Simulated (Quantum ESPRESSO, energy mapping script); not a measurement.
# NaNiO2: exchange couplings from total energies, part 2 of 2

Aim: the exchange couplings of NaNiO2 from the energies of a few collinear orders, and the ordering temperature that they give.

PBE with U = 3 eV on Ni d, ortho-atomic projectors; plane waves, U on orthogonalised atomic orbitals unless named otherwise, collinear spin, no spin–orbit coupling.

So far. Step 4 (Order 3: parallel, cell B of 8 atoms): The run ends ferromagnetic. For each magnetic atom its energy differs from the parallel run of the first cell by 0.21 meV, an error that one common reference would have brought in. Step 5 (Run 4 (compensated +−; cell B, 8 atoms)): The run ends antiferromagnetic, 3.28 meV a magnetic atom above the parallel order of its cell, a difference that unlike orbital or electronic states can set, not exchange alone.

### 6. Parallel start in cell C (8 atoms)

Level of this step: PBE with U = 3 eV on Ni d, ortho-atomic projectors, GBRV potentials (Quantum ESPRESSO).

The parallel order again, as the reference for this cell.

This run holds the same structure in another cell (b 5.330 → 3.024 Å, c 5.590 → 10.567 Å, α 110.5 → 96.8°, γ 90.0 → 118.2°).

The input, pw.in:

```
&control
  calculation = 'scf'
  prefix = 'pw'
  outdir = './tmp/'
  pseudo_dir = './pseudo/'
  verbosity = 'low'
/
&system
  ibrav = 0
  nat = 8
  ntyp = 3
  ecutwfc = 45
  ecutrho = 360
  nbnd = 55
  occupations = 'smearing'
  smearing = 'fd'
  degauss = 0.00367493
  nspin = 2
  starting_magnetization(1) = 0.1111
/
&electrons
  conv_thr = 2.0e-08
  electron_maxstep = 120
  mixing_beta = 0.3
  mixing_mode = 'plain'
/
ATOMIC_SPECIES
  Ni 58.6934 Ni.upf
  Na 22.9898 Na.upf
  O 15.9990 O.upf
CELL_PARAMETERS angstrom
  0.00000000 2.86000000 0.00000000
  2.66500000 -1.43000000 0.00000000
  -1.41468148 0.00000000 -10.47199508
ATOMIC_POSITIONS crystal
  Ni 0.50000000 0.00000000 0.50000000
  Ni 0.00000000 0.00000000 0.00000000
  Na 0.75000000 0.50000000 0.25000000
  Na 0.25000000 0.50000000 0.75000000
  O 0.38050000 0.76100000 0.10250000
  O 0.88050000 0.76100000 0.60250000
  O 0.11950000 0.23900000 0.39750000
  O 0.61950000 0.23900000 0.89750000
K_POINTS automatic
  8 8 2 0 0 0
HUBBARD {ortho-atomic}
U Ni-3d 3
```

The run is started by

```console
$ OMP_NUM_THREADS=1 mpirun -n 8 pw.x -nk 8 -in pw.in > pw.out
```

Output:

```text
[banner, memory and clock lines left out]
Program PWSCF v.7.5 starts
[...]
unit-cell volume          =     538.6284 (a.u.)^3
     number of atoms/cell      =            8
[...]
number of electrons       =        78.00
     number of Kohn-Sham states=           55
     kinetic-energy cutoff     =      45.0000  Ry
     charge density cutoff     =     360.0000  Ry
[...]
The total energy is F=E-TS. E is the sum of the following terms:
     one-electron contribution =    -690.87903221 Ry
     hartree contribution      =     383.16129274 Ry
     xc contribution           =    -129.04515392 Ry
     ewald contribution        =    -569.73519437 Ry
     Hubbard energy            =       0.16561994 Ry
     total magnetization       =     2.00 Bohr mag/cell
     absolute magnetization    =     2.17 Bohr mag/cell
     convergence has been achieved in  20 iterations
[key lines of the parts left out:]
!    total energy              =   -1006.33257044 Ry
the Fermi energy is     9.1213 ev
```

The job ended after 71 s (8 MPI ranks of Arm Neoverse V1, shared host; peak memory 1.2 GiB; 9.5 min of CPU time).

The run ends ferromagnetic. For each magnetic atom its energy differs from the parallel run of the first cell by 0.18 meV, an error that one common reference would have brought in.

### 7. Run 6 (compensated +−; cell C, 8 atoms)

This order reverses 0 of the 2 neighbours at 2.86 Å, 0 of the 4 neighbours at 3.02 Å and 4 of the 4 neighbours at 5.47 Å, counted for an average magnetic atom.

pw.in: that of step 6 with these lines changed.

```diff
@@ -10,6 +10,6 @@
   nat = 8
-  ntyp = 3
+  ntyp = 4
   ecutwfc = 45
   ecutrho = 360
-  nbnd = 55
+  nbnd = 52
   occupations = 'smearing'
@@ -19,2 +19,3 @@
   starting_magnetization(1) = 0.1111
+  starting_magnetization(2) = -0.1111
 /
@@ -27,3 +28,4 @@
 ATOMIC_SPECIES
-  Ni 58.6934 Ni.upf
+  Ni1 58.6934 Ni.upf
+  Ni2 58.6934 Ni.upf
   Na 22.9898 Na.upf
@@ -35,4 +37,4 @@
 ATOMIC_POSITIONS crystal
-  Ni 0.50000000 0.00000000 0.50000000
-  Ni 0.00000000 0.00000000 0.00000000
+  Ni1 0.50000000 0.00000000 0.50000000
+  Ni2 0.00000000 0.00000000 0.00000000
   Na 0.75000000 0.50000000 0.25000000
@@ -46,2 +48,3 @@
 HUBBARD {ortho-atomic}
-U Ni-3d 3
+U Ni1-3d 3
+U Ni2-3d 3
```

Output:

```text
[banner, memory and clock lines left out]
Program PWSCF v.7.5 starts
[...]
unit-cell volume          =     538.6284 (a.u.)^3
     number of atoms/cell      =            8
[...]
number of electrons       =        78.00
     number of Kohn-Sham states=           52
     kinetic-energy cutoff     =      45.0000  Ry
     charge density cutoff     =     360.0000  Ry
[...]
The total energy is F=E-TS. E is the sum of the following terms:
     one-electron contribution =    -690.88090216 Ry
     hartree contribution      =     383.16260026 Ry
     xc contribution           =    -129.04476183 Ry
     ewald contribution        =    -569.73519437 Ry
     Hubbard energy            =       0.16575886 Ry
     total magnetization       =    -0.00 Bohr mag/cell
     absolute magnetization    =     2.16 Bohr mag/cell
     convergence has been achieved in  20 iterations
[key lines of the parts left out:]
!    total energy              =   -1006.33257334 Ry
the Fermi energy is     9.1492 ev
```

Run time: 69 s. Hardware: 8 MPI ranks; peak memory 1.2 GiB; 9.1 min of CPU time.

The run ends antiferromagnetic, 0.12 meV a magnetic atom below the parallel order of its cell, a difference that unlike orbital or electronic states can set, not exchange alone.

### 8. Run 7 (parallel; cell D, 8 atoms)

The parallel order again, as the reference for this cell.

This run holds the same structure in another cell (a 2.860 → 3.024 Å, b 3.024 → 5.050 Å, c 10.567 → 5.474 Å, α 96.8 → 106.9°, β 90.0 → 90.6°, γ 118.2 → 93.6°).

The input, pw.in:

```
&control
  calculation = 'scf'
  prefix = 'pw'
  outdir = './tmp/'
  pseudo_dir = './pseudo/'
  verbosity = 'low'
/
&system
  ibrav = 0
  nat = 8
  ntyp = 3
  ecutwfc = 45
  ecutrho = 360
  nbnd = 55
  occupations = 'smearing'
  smearing = 'fd'
  degauss = 0.00367493
  nspin = 2
  starting_magnetization(1) = 0.1111
/
&electrons
  conv_thr = 2.0e-08
  electron_maxstep = 120
  mixing_beta = 0.3
  mixing_mode = 'plain'
/
ATOMIC_SPECIES
  Ni 58.6934 Ni.upf
  Na 22.9898 Na.upf
  O 15.9990 O.upf
CELL_PARAMETERS angstrom
  -2.66500000 1.43000000 0.00000000
  2.66500000 4.29000000 0.00000000
  -0.70734074 -1.43000000 -5.23599754
ATOMIC_POSITIONS crystal
  Ni 0.50000000 0.50000000 0.00000000
  Ni 0.00000000 0.00000000 0.00000000
  Na 0.00000000 0.50000000 0.50000000
  Na 0.50000000 0.00000000 0.50000000
  O 0.48050000 0.24150000 0.20500000
  O 0.98050000 0.74150000 0.20500000
  O 0.51950000 0.75850000 0.79500000
  O 0.01950000 0.25850000 0.79500000
K_POINTS automatic
  7 5 4 0 0 0
HUBBARD {ortho-atomic}
U Ni-3d 3
```

Output:

```text
[banner, memory and clock lines left out]
Program PWSCF v.7.5 starts
[...]
unit-cell volume          =     538.6284 (a.u.)^3
     number of atoms/cell      =            8
[...]
number of electrons       =        78.00
     number of Kohn-Sham states=           55
     kinetic-energy cutoff     =      45.0000  Ry
     charge density cutoff     =     360.0000  Ry
[...]
The total energy is F=E-TS. E is the sum of the following terms:
     one-electron contribution =    -690.87874594 Ry
     hartree contribution      =     383.16096567 Ry
     xc contribution           =    -129.04512961 Ry
     ewald contribution        =    -569.73519437 Ry
     Hubbard energy            =       0.16562268 Ry
     total magnetization       =     2.00 Bohr mag/cell
     absolute magnetization    =     2.17 Bohr mag/cell
     convergence has been achieved in  19 iterations
[key lines of the parts left out:]
!    total energy              =   -1006.33258047 Ry
the Fermi energy is     9.1245 ev
```

It took 1.8 min on 8 MPI ranks; peak memory 1.3 GiB; 14 min of CPU time.

The run ends ferromagnetic. For each magnetic atom its energy differs from the parallel run of the first cell by 0.10 meV, an error that one common reference would have brought in.

### 9. Order 8: compensated +−, cell D of 8 atoms

This order reverses 2 of the 2 neighbours at 2.86 Å, 2 of the 4 neighbours at 3.02 Å and 2 of the 4 neighbours at 5.47 Å, counted for an average magnetic atom.

pw.in: that of step 8 with these lines changed.

```diff
@@ -10,6 +10,6 @@
   nat = 8
-  ntyp = 3
+  ntyp = 4
   ecutwfc = 45
   ecutrho = 360
-  nbnd = 55
+  nbnd = 52
   occupations = 'smearing'
@@ -19,2 +19,3 @@
   starting_magnetization(1) = 0.1111
+  starting_magnetization(2) = -0.1111
 /
@@ -27,3 +28,4 @@
 ATOMIC_SPECIES
-  Ni 58.6934 Ni.upf
+  Ni1 58.6934 Ni.upf
+  Ni2 58.6934 Ni.upf
   Na 22.9898 Na.upf
@@ -35,4 +37,4 @@
 ATOMIC_POSITIONS crystal
-  Ni 0.50000000 0.50000000 0.00000000
-  Ni 0.00000000 0.00000000 0.00000000
+  Ni1 0.50000000 0.50000000 0.00000000
+  Ni2 0.00000000 0.00000000 0.00000000
   Na 0.00000000 0.50000000 0.50000000
@@ -46,2 +48,3 @@
 HUBBARD {ortho-atomic}
-U Ni-3d 3
+U Ni1-3d 3
+U Ni2-3d 3
```

Output:

```text
[banner, memory and clock lines left out]
Program PWSCF v.7.5 starts
[...]
unit-cell volume          =     538.6284 (a.u.)^3
     number of atoms/cell      =            8
[...]
number of electrons       =        78.00
     number of Kohn-Sham states=           52
     kinetic-energy cutoff     =      45.0000  Ry
     charge density cutoff     =     360.0000  Ry
[...]
The total energy is F=E-TS. E is the sum of the following terms:
     one-electron contribution =    -690.86749700 Ry
     hartree contribution      =     383.15197458 Ry
     xc contribution           =    -129.04617103 Ry
     ewald contribution        =    -569.73519437 Ry
     Hubbard energy            =       0.16489038 Ry
     total magnetization       =     0.00 Bohr mag/cell
     absolute magnetization    =     2.25 Bohr mag/cell
     convergence has been achieved in  18 iterations
[key lines of the parts left out:]
!    total energy              =   -1006.33206751 Ry
the Fermi energy is     9.1187 ev
```

The job ended after 97 s (8 MPI ranks; peak memory 1.3 GiB).

The run ends antiferromagnetic, 3.39 meV a magnetic atom above the parallel order of its cell, a difference that unlike orbital or electronic states can set, not exchange alone.

### 10. The fit

Each energy difference is a sum of couplings weighted by the pairs that the order reverses. A few near shells are fitted to the differences by least squares. Energies are those extrapolated to zero occupation width, not the free energies F.

Energies from the parallel order of the same cell:

```tsv
order	atoms	energy (meV a magnetic atom)	moments (μB)	moments kept as typed	opposed neighbours at 2.86, 3.02, 5.47 Å
parallel in cell A	8	0.00	0.84	yes	0, 0, 0
compensated +− in cell A	8	3.73	0.84	yes	2, 2, 2
parallel in cell B	8	0.00	0.84	yes	0, 0, 0
compensated +− in cell B	8	3.28	0.86	yes	0, 4, 4
parallel in cell C	8	0.00	0.84	yes	0, 0, 0
compensated +− in cell C	8	-0.12	0.84	yes	0, 0, 4
parallel in cell D	8	0.00	0.84	yes	0, 0, 0
compensated +− in cell D	8	3.39	0.84	yes	2, 2, 2
```

The Heisenberg fit (each pair counts twice, positive J is ferromagnetic):

```tsv
pair	distance (Å)	neighbours	J (meV)
Ni–Ni	2.86	2	0.481
Ni–Ni	3.02	4	0.425
Ni–Ni	5.47	4	-0.0146
```

### 11. Summary of results

| Item | Value |
| --- | --- |
| couplings | not to be trusted |

**Reading.** The warning signs here (open shells started apart) can come from unlike orbital states, and these open shells were not started from one set of occupation matrices, so the fitted couplings are not taken as the crystal's.

[Logs and program files are shortened in this print: banners, set-up blocks, solver, clock and traceback lines can be left out without a mark of their own.]

[Logs are printed without paths, hosts, clocks, repeated set-up lines and the standing remarks that a program may print on its own settings, such as how far it seeks lower states.]

[Hosts, paths, dates, database ids (printed as entryN), source tags and the programs' standing remarks are cut or masked in the printed files.]

[Where a cell is said to come from a database of computed structures, the database is the Materials Project.]
